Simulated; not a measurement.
# Gd2SO2: parallel and opposed starts

Aim: find out whether Gd2SO2 carries moments, and which collinear order costs least.

Method: PBEsol with U = 6 eV on Gd f; plane-wave spin-polarised DFT, collinear, default PAW files, self-consistent single point.

## Step 1: Starting point

It takes space group P-3m1 (No. 164, trigonal). Conventional cell: a = 3.851 Å, b = 3.851 Å, c = 6.664 Å, α = 90.00°, β = 90.00°, γ = 120.00°. Nearest to Gd lie 4 O at 2.33 to 2.40 Å and 3 S at 2.85 Å. Nearest to S lie 6 Gd at 2.85 Å. Nearest to O lie 4 Gd at 2.33 to 2.40 Å. Farther neighbours and most contacts between anions are not listed.

## Step 2: Order 1, typed as ferro ++

The density is converged from the given moments; the state reached depends on that start.

All moments start parallel, the simplest order.

The input, input.yaml:

```yaml
crystal:
  lattice:
    - [3.851, 0.0, 0.0]
    - [-1.9255, 3.33506383, 0.0]
    - [0.0, 0.0, 6.664]
  atoms:
    - { symbol: Gd, position: [0.6666666667, 0.3333333333, 0.268], spin: 7.0 }
    - { symbol: Gd, position: [0.3333333333, 0.6666666667, 0.732], spin: 7.0 }
    - { symbol: S, position: [0.0, 0.0, 0.0] }
    - { symbol: O, position: [0.3333333333, 0.6666666667, 0.372] }
    - { symbol: O, position: [0.6666666667, 0.3333333333, 0.628] }
magnetization:
  spin_polarized: true
kpoints:
  mp_grid: { grid: [8, 8, 4] }
hamiltonian:
  xc: pbesol
  hubbard:
    sites: [{ species: Gd, l: f, u_eff: 6.0 }]
    projectors: ortho-atomic
scf:
  occupations: { method: fermi_dirac, width: 0.05 }
  lower_state_search: "off"
checkpoint:
  write: ground.run
  compress: false
  write_wavefunctions: false
  write_every: 100000
```

Launch:

```
dft run input.yaml --threads 4 --pin off --max-ram 8192MiB --backend cpu --events-out ev --progress --plain --runs-dir out
```

Numbers of over 12 decimals in the logs are rounded to 6 here.

Output:

```text
Engine: dft, aarch64-unknown-linux-gnu
Pseudopotentials: kind: paw
Pseudopotential: Gd, paw, valence charge 18, recommended cutoff 420 eV (normal), Gd.paw
Pseudopotential: S, paw, valence charge 6, recommended cutoff 420 eV (normal), S.paw
Pseudopotential: O, paw, valence charge 6, recommended cutoff 420 eV (normal), O.paw
Functional definition: PBEsol
  exchange = pbesol_x
  correlation = pbesol_c
Crystal: 5 atoms, lattice volume = 85.588 Å³
Basis set: ecut = 420 eV, 1655 PW (Γ)
Bands: 41, of which v1, the nominal top of the filled ones, is band 27 counted from 1 (26 counted from 0)
Symmetry: 12 space group operations
Space group: P-3m1 (ITA 164), of the structure as read, at distance tolerance 4.4e-5 Å
Magnetic group: BNS 164.85 (UNI 1315), of the structure as read, at distance tolerance 4.4e-5 Å
k-points: 35 of 256
Non-local potential: Gd, projectors of the file, l = 0: 3, l = 1: 2, l = 2: 2, l = 3: 3
Non-local potential: S, projectors of the file, l = 0: 2, l = 1: 2, l = 2: 2
Non-local potential: O, projectors of the file, l = 0: 2, l = 1: 2, l = 2: 1
PAW form: soft (Blöchl's): semilocal exchange-correlation on the pseudo side does not see the compensation charge
PAW frozen core: Gd, regenerated for the run's functional, and the local potential with it (the file was generated under x = pbe(κ = 0.804, μ = 0.219515), c = pbe(β = 0.066725))
PAW frozen core: S, regenerated for the run's functional, and the local potential with it (the file was generated under x = pbe(κ = 0.804, μ = 0.219515), c = pbe(β = 0.066725))
PAW frozen core: O, regenerated for the run's functional, and the local potential with it (the file was generated under x = pbe(κ = 0.804, μ = 0.219515), c = pbe(β = 0.066725))
PAW one-centre angular grid: Gd, 590 points (default); XC on 64 Gauss nodes
PAW one-centre angular grid: S, 110 points (default); XC on 64 Gauss nodes
PAW one-centre angular grid: O, 110 points (default); XC on 64 Gauss nodes
Initial density: superposition of atomic densities (chi_scale 0.1, normalization cell, long waves kept (reshape's long-wave potential 0.32 eV rms))
Starting moments: Σ|m| = 14 μB on 2 of 5 sites
Initial wavefunctions: pseudopotential atomic-orbital guess
Functional: x = pbesol(κ = 0.804, μ = 0.123457), c = pbesol(β = 0.046)
SCF iter   1: F=—  HF=-20467.651746 eV  |F-HF|=—  |Δ(HF+E_count)|=         —  Δρ=2.50e-1 (↑2.27e-1 ↓2.50e-1)  dr2=9.73e0  dr2_m=4.29e1  M=14.000 μB ∫|m|=14.781 μB  β_m=1.00  ethr=3.10e-3  ⟨swp⟩=5.9  Hψ=11047  notcnv=0
preconditioner: auto → Resta (q_TF=auto, 2.527 Å⁻¹)  ε∞=5.7  [insulator: Δε(μ)=1.392 eV  Ē_g=13.041 eV  σ=0.050 eV  W_gap=1.00  n_scr=22 (ndim 8)  ℏωp=28.4 eV  f_vac=0.000  D(μ)=0.00/eV (n_scr^D=0)  ε∞_Penn≈5.7]
spin=Collinear: Resta preconditioning applied to the charge; magnetization (m = ρ↑ − ρ↓) channel mixes plain (no charge-response kernel on spin).
SCF iter   2: F=—  HF=-20459.774393 eV  |F-HF|=—  |Δ(HF+E_count)|=    7.88e0  Δρ=3.18e-2 (↑2.01e-2 ↓3.18e-2)  dr2=1.88e0  dr2_m=2.65e-1  M=14.000 μB ∫|m|=14.428 μB  β_m=1.00  ethr=3.10e-3  ⟨swp⟩=2.9  Hψ=6495  notcnv=0  defer=256
SCF iter   3: F=—  HF=-20465.777730 eV  |F-HF|=—  |Δ(HF+E_count)|=    6.00e0  Δρ=1.18e-2 (↑1.18e-2 ↓9.60e-3)  dr2=6.34e-1  dr2_m=4.67e-3  M=14.000 μB ∫|m|=14.301 μB  β_m=1.00  ethr=3.10e-3  ⟨swp⟩=3.3  Hψ=5752  notcnv=0  defer=246
SCF iter   4: F=—  HF=-20469.416639 eV  |F-HF|=—  |Δ(HF+E_count)|=    3.64e0  Δρ=4.88e-3 (↑4.88e-3 ↓3.79e-3)  dr2=7.13e-2  dr2_m=3.36e-3  M=14.000 μB ∫|m|=14.273 μB  β_m=0.30  ethr=1.17e-3  ⟨swp⟩=3.5  Hψ=6246  notcnv=0  defer=245
SCF iter   5: F=—  HF=-20471.139607 eV  |F-HF|=—  |Δ(HF+E_count)|=    1.72e0  Δρ=3.70e-3 (↑3.70e-3 ↓3.33e-3)  dr2=2.62e-2  dr2_m=3.47e-3  M=14.000 μB ∫|m|=14.267 μB  β_m=0.30  ethr=1.32e-4  ⟨swp⟩=3.2  Hψ=6615  notcnv=0  defer=232
Mixer restart at iter 5: flushing history
spin-set hold released at iteration 5 (site moments contracting): the magnetisation degrees of freedom join the quasi-Newton model from the next iteration; the mixer history was flushed
SCF iter   6: F=—  HF=-20471.944702 eV  |F-HF|=—  |Δ(HF+E_count)|=   8.05e-1  Δρ=3.05e-3 (↑2.89e-3 ↓3.05e-3)  dr2=1.59e-2  dr2_m=3.46e-3  M=14.000 μB ∫|m|=14.262 μB  β_m=0.65  ethr=4.86e-5  ⟨swp⟩=2.7  Hψ=5583  notcnv=0  defer=232
SCF iter   7: F=—  HF=-20472.740116 eV  |F-HF|=—  |Δ(HF+E_count)|=   7.95e-1  Δρ=1.80e-3 (↑1.80e-3 ↓8.84e-4)  dr2=2.84e-3  dr2_m=1.19e-3  M=14.000 μB ∫|m|=14.253 μB  β_m=0.67  ethr=2.94e-5  ⟨swp⟩=3.5  Hψ=6443  notcnv=0  defer=232
SCF iter   8: F=—  HF=-20472.740091 eV  |F-HF|=—  |Δ(HF+E_count)|=   2.48e-5  Δρ=5.46e-4 (↑4.03e-4 ↓5.46e-4)  dr2=9.83e-4  dr2_m=8.99e-5  M=14.000 μB ∫|m|=14.254 μB  β_m=0.73  ethr=5.26e-6  ⟨swp⟩=2.5  Hψ=5260  notcnv=0  defer=230
SCF iter   9: F=—  HF=-20472.740331 eV  |F-HF|=—  |Δ(HF+E_count)|=   2.40e-4  Δρ=3.34e-4 (↑3.34e-4 ↓2.11e-4)  dr2=3.72e-4  dr2_m=2.29e-5  M=14.000 μB ∫|m|=14.254 μB  β_m=0.81  ethr=1.82e-6  ⟨swp⟩=2.4  Hψ=4726  notcnv=0  defer=230
SCF iter  10: F=—  HF=-20472.740442 eV  |F-HF|=—  |Δ(HF+E_count)|=   1.11e-4  Δρ=1.53e-4 (↑1.53e-4 ↓1.37e-4)  dr2=1.02e-4  dr2_m=1.73e-6  M=14.000 μB ∫|m|=14.255 μB  β_m=0.87  ethr=6.89e-7  ⟨swp⟩=2.8  Hψ=4330  notcnv=0  defer=230
SCF iter  11: F=—  HF=-20472.740477 eV  |F-HF|=—  |Δ(HF+E_count)|=   3.59e-5  Δρ=1.21e-4 (↑1.21e-4 ↓1.19e-4)  dr2=4.70e-5  dr2_m=7.78e-9  M=14.000 μB ∫|m|=14.255 μB  β_m=0.73  ethr=1.88e-7  ⟨swp⟩=2.0  Hψ=3970  notcnv=0  defer=230
SCF iter  12: F=—  HF=-20472.740476 eV  |F-HF|=—  |Δ(HF+E_count)|=   1.79e-6  Δρ=1.02e-5 (↑1.02e-5 ↓9.43e-6)  dr2=3.32e-7  dr2_m=5.60e-9  M=14.000 μB ∫|m|=14.255 μB  β_m=0.87  ethr=8.70e-8  ⟨swp⟩=2.0  Hψ=4132  notcnv=0  defer=230
SCF iter  13: F=-20472.740476 eV  HF=-20472.740476 eV  |F-HF|=2.40e-10  |Δ(HF+E_count)|=   1.11e-7  Δρ=1.59e-6 (↑1.23e-6 ↓1.59e-6)  dr2=6.40e-9  dr2_m=3.91e-10  M=14.000 μB ∫|m|=14.255 μB  ethr=1.85e-10  ⟨swp⟩=3.3  Hψ=6867  notcnv=0
SCF 1 converged in 13 iterations: F = -20472.740476 eV  dr2 = 6.40e-9
  greatest PAW one-centre occupation: 0.999 electrons in one spin orbital (limit 2), on the Gd atom at site 1 (counted from 0), in its partial waves of l = 0
SCF converged after 13 iterations
Magnetization: 14.0000 μB (34.0000 up, 20.0000 down)
Absolute magnetization: 14.2549 μB (∫|ρ↑−ρ↓|, with the PAW one-centre terms)
Spin contamination: 0.0165 ħ² per cell (⟨S²⟩ above its minimum at these occupations)
Per-site moments (μB) at R_I (Å): [(6.865955, 0.960667), (6.865955, 0.960667), (-0.034778, 1.176386), (-0.042317, 0.960667), (-0.042317, 0.960667)]
Free energy (F): -20472.740476 eV
Harris-Foulkes:  -20472.740476 eV  (|F-HF|=2.40e-10)
Internal energy: -20472.740476 eV  (E = F + TS)
E sigma→0 (E₀):  -20472.740476 eV
Fermi energy:    12.191197 eV
--- Per-component energies (eV) ---
  E_band       = -29.078286
  E_kinetic    = 1267.316141
  E_local      = -4920.028586  (includes V_loc(G=0)·N_el)
  E_nonlocal   = 701.768354
  E_hartree    = 2016.271627
  E_xc         = -710.093105
  E_vxc        = -785.582744  (∫ρ·V_xc dr)
  E_hubbard    = 0.383990  (on-site DFT+U / exact-exchange correction)
  E_vhub       = -41.519035  (the Hubbard potential's part of the band-sum identity)
  E_paw        = -13579.123571  (= ΣΔE_a)
  E_vpaw       = -283.578172  (= ΣTr[D̂ρ^β])
  E_aug_tail   = 0.004841  (compensation charges beyond the density's cutoff)
  E_ewald      = -5250.695034
  E_core_change = 1.454867  (= ΣΔE_core)
  E_smearing   = -0.000000  (= −TS)
  E_closure    = -0.000000  (closes the sum)
  Σ components = -20472.740476   (vs F -20472.740476, Δ=0.00e0)
Occupation matrices written to <dir>
```

The job ended after 4.7 s (4 threads of Arm Neoverse V2, shared host; peak memory 0.55 GiB).

Site moment by atom:

```csv
atom,site moment (μB)
Gd1,6.87
Gd2,6.87
S3,-0.03
O4,-0.04
O5,-0.04
```

The run ends ferromagnetic, with moments up to 6.87 μB.

## Step 3: Start 2: antiferro +−

Now an order with opposed moments, at the same cutoff and smearing.

Changes to input.yaml since step 2:

```diff
@@ -7,3 +7,3 @@
     - { symbol: Gd, position: [0.6666666667, 0.3333333333, 0.268], spin: 7.0 }
-    - { symbol: Gd, position: [0.3333333333, 0.6666666667, 0.732], spin: 7.0 }
+    - { symbol: Gd, position: [0.3333333333, 0.6666666667, 0.732], spin: -7.0 }
     - { symbol: S, position: [0.0, 0.0, 0.0] }
```

Output:

```text
[...]
Crystal: 5 atoms, lattice volume = 85.588 Å³
Basis set: ecut = 420 eV, 1655 PW (Γ)
Bands: 41, of which v1, the nominal top of the filled ones, is band 27 counted from 1 (26 counted from 0)
Symmetry: 6 space group operations
[...]
k-points: 35 of 256 (time reversal used)
[...]
Starting moments: Σ|m| = 14 μB on 2 of 5 sites
Starting magnetic order: antiferromagnet; an inversion exchanges its spin sublattices: spin-degenerate at every k-point
[...]
SCF iter   1: F=—  HF=-20467.893945 eV  |F-HF|=—  |Δ(HF+E_count)|=         —  Δρ=2.39e-1 (↑2.39e-1 ↓2.39e-1)  dr2=9.85e0  dr2_m=4.29e1  M=-0.000 μB ∫|m|=14.745 μB  β_m=1.00  ethr=3.10e-3  ⟨swp⟩=6.1  Hψ=11336  notcnv=0
[...]
SCF iter  13: F=-20472.745516 eV  HF=-20472.745516 eV  |F-HF|=1.82e-9  |Δ(HF+E_count)|=   8.66e-8  Δρ=1.54e-6 (↑1.54e-6 ↓1.54e-6)  dr2=6.84e-9  dr2_m=5.79e-10  M=0.000 μB ∫|m|=14.237 μB  ethr=1.85e-10  ⟨swp⟩=3.4  Hψ=7111  notcnv=0
SCF 1 converged in 13 iterations: F = -20472.745516 eV  dr2 = 6.84e-9
[...]
SCF converged after 13 iterations
Magnetization: 0.0000 μB (27.0000 up, 27.0000 down)
Absolute magnetization: 14.2375 μB (∫|ρ↑−ρ↓|, with the PAW one-centre terms)
[...]
Per-site moments (μB) at R_I (Å): [(6.868644, 0.960667), (-6.868644, 0.960667), (1.4309667285926235e-9, 1.176386), (-0.025819, 0.960667), (0.025819, 0.960667)]
Free energy (F): -20472.745516 eV
[...]
Internal energy: -20472.745516 eV  (E = F + TS)
E sigma→0 (E₀):  -20472.745516 eV
Fermi energy:    12.196708 eV
[...]
Occupation matrices written to <dir>
```

The job ended after 7.1 s (4 threads; peak memory 0.53 GiB).

Site moment by atom:

```csv
atom,site moment (μB)
Gd1,6.87
Gd2,-6.87
S3,0.00
O4,-0.03
O5,0.03
```

The run ends antiferromagnetic, with moments up to 6.87 μB, 1.01 meV an atom below the first run in free energy.

## Step 4: Start 3: antiferro q=(0,1/2,0) +−−+

Wavevectors q are in fractions of the reciprocal vectors of the first cell as typed.

This order needs a doubled cell of 10 atoms.

input.yaml, the sections that differ from step 3:

```yaml
crystal:
  lattice:
    - [3.851, 0.0, 0.0]
    - [-3.851, 6.67012766, 0.0]
    - [0.0, 0.0, 6.664]
  atoms:
    - { symbol: Gd, position: [0.6666666667, 0.1666666666, 0.268], spin: 7.0 }
    - { symbol: Gd, position: [0.6666666667, 0.6666666666, 0.268], spin: -7.0 }
    - { symbol: Gd, position: [0.3333333333, 0.3333333334, 0.732], spin: -7.0 }
    - { symbol: Gd, position: [0.3333333333, 0.8333333333, 0.732], spin: 7.0 }
    - { symbol: S, position: [0.0, 0.0, 0.0] }
    - { symbol: S, position: [0.0, 0.5, 0.0] }
    - { symbol: O, position: [0.3333333333, 0.3333333334, 0.372] }
    - { symbol: O, position: [0.3333333333, 0.8333333333, 0.372] }
    - { symbol: O, position: [0.6666666667, 0.1666666666, 0.628] }
    - { symbol: O, position: [0.6666666667, 0.6666666666, 0.628] }
kpoints:
  mp_grid: { grid: [8, 4, 4] }
# magnetization, hamiltonian, scf, checkpoint: as in step 3
```

Output:

```text
[...]
Crystal: 10 atoms, lattice volume = 171.176 Å³
Basis set: ecut = 420 eV, 3317 PW (Γ)
Bands: 82, of which v1, the nominal top of the filled ones, is band 54 counted from 1 (53 counted from 0)
Symmetry: 4 space group operations
[...]
k-points: 46 of 128
[...]
Starting moments: Σ|m| = 28 μB on 4 of 10 sites
[...]
Per-site moments (μB) at R_I (Å): [(6.866812, 0.960667), (-6.866812, 0.960667), (-6.866812, 0.960667), (6.866812, 0.960667), (-0.011145, 1.176386), (0.011145, 1.176386), (-0.0034136, 0.960667), (0.00341361, 0.960667), (0.00341361, 0.960667), (-0.0034136, 0.960667)]
Free energy (F): -40945.488461 eV
[...]
Internal energy: -40945.488461 eV  (E = F + TS)
E sigma→0 (E₀):  -40945.488461 eV
Fermi energy:    12.185770 eV
[...]
Occupation matrices written to <dir>
[key lines of the parts left out:]
SCF converged after 14 iterations
Magnetization: 0.0000 μB (54.0000 up, 54.0000 down)
```

It took 30 s on 4 threads; peak memory 1.5 GiB; 2 min of CPU time.

Site moment by atom:

```
atom  site moment (μB)
 Gd1              6.87
 Gd2             -6.87
 Gd3             -6.87
 Gd4              6.87
  S5             -0.01
  S6              0.01
  O7              0.00
  O8              0.00
  O9              0.00
 O10              0.00
```

The run ends antiferromagnetic, with moments up to 6.87 μB, 0.751 meV an atom below the first run in free energy.

(Continued in part 2 of 2.)

[Logs and program files are shortened in this print: banners, set-up blocks, solver, clock and traceback lines can be left out without a mark of their own.]

[Logs are printed without paths, hosts, clocks, repeated set-up lines and the standing remarks that a program may print on its own settings, such as how far it seeks lower states.]

[Hosts, paths, dates, database ids (printed as entryN), source tags and the programs' standing remarks are cut or masked in the printed files.]

[Where a cell is said to come from a database of computed structures, the database is the Materials Project.]
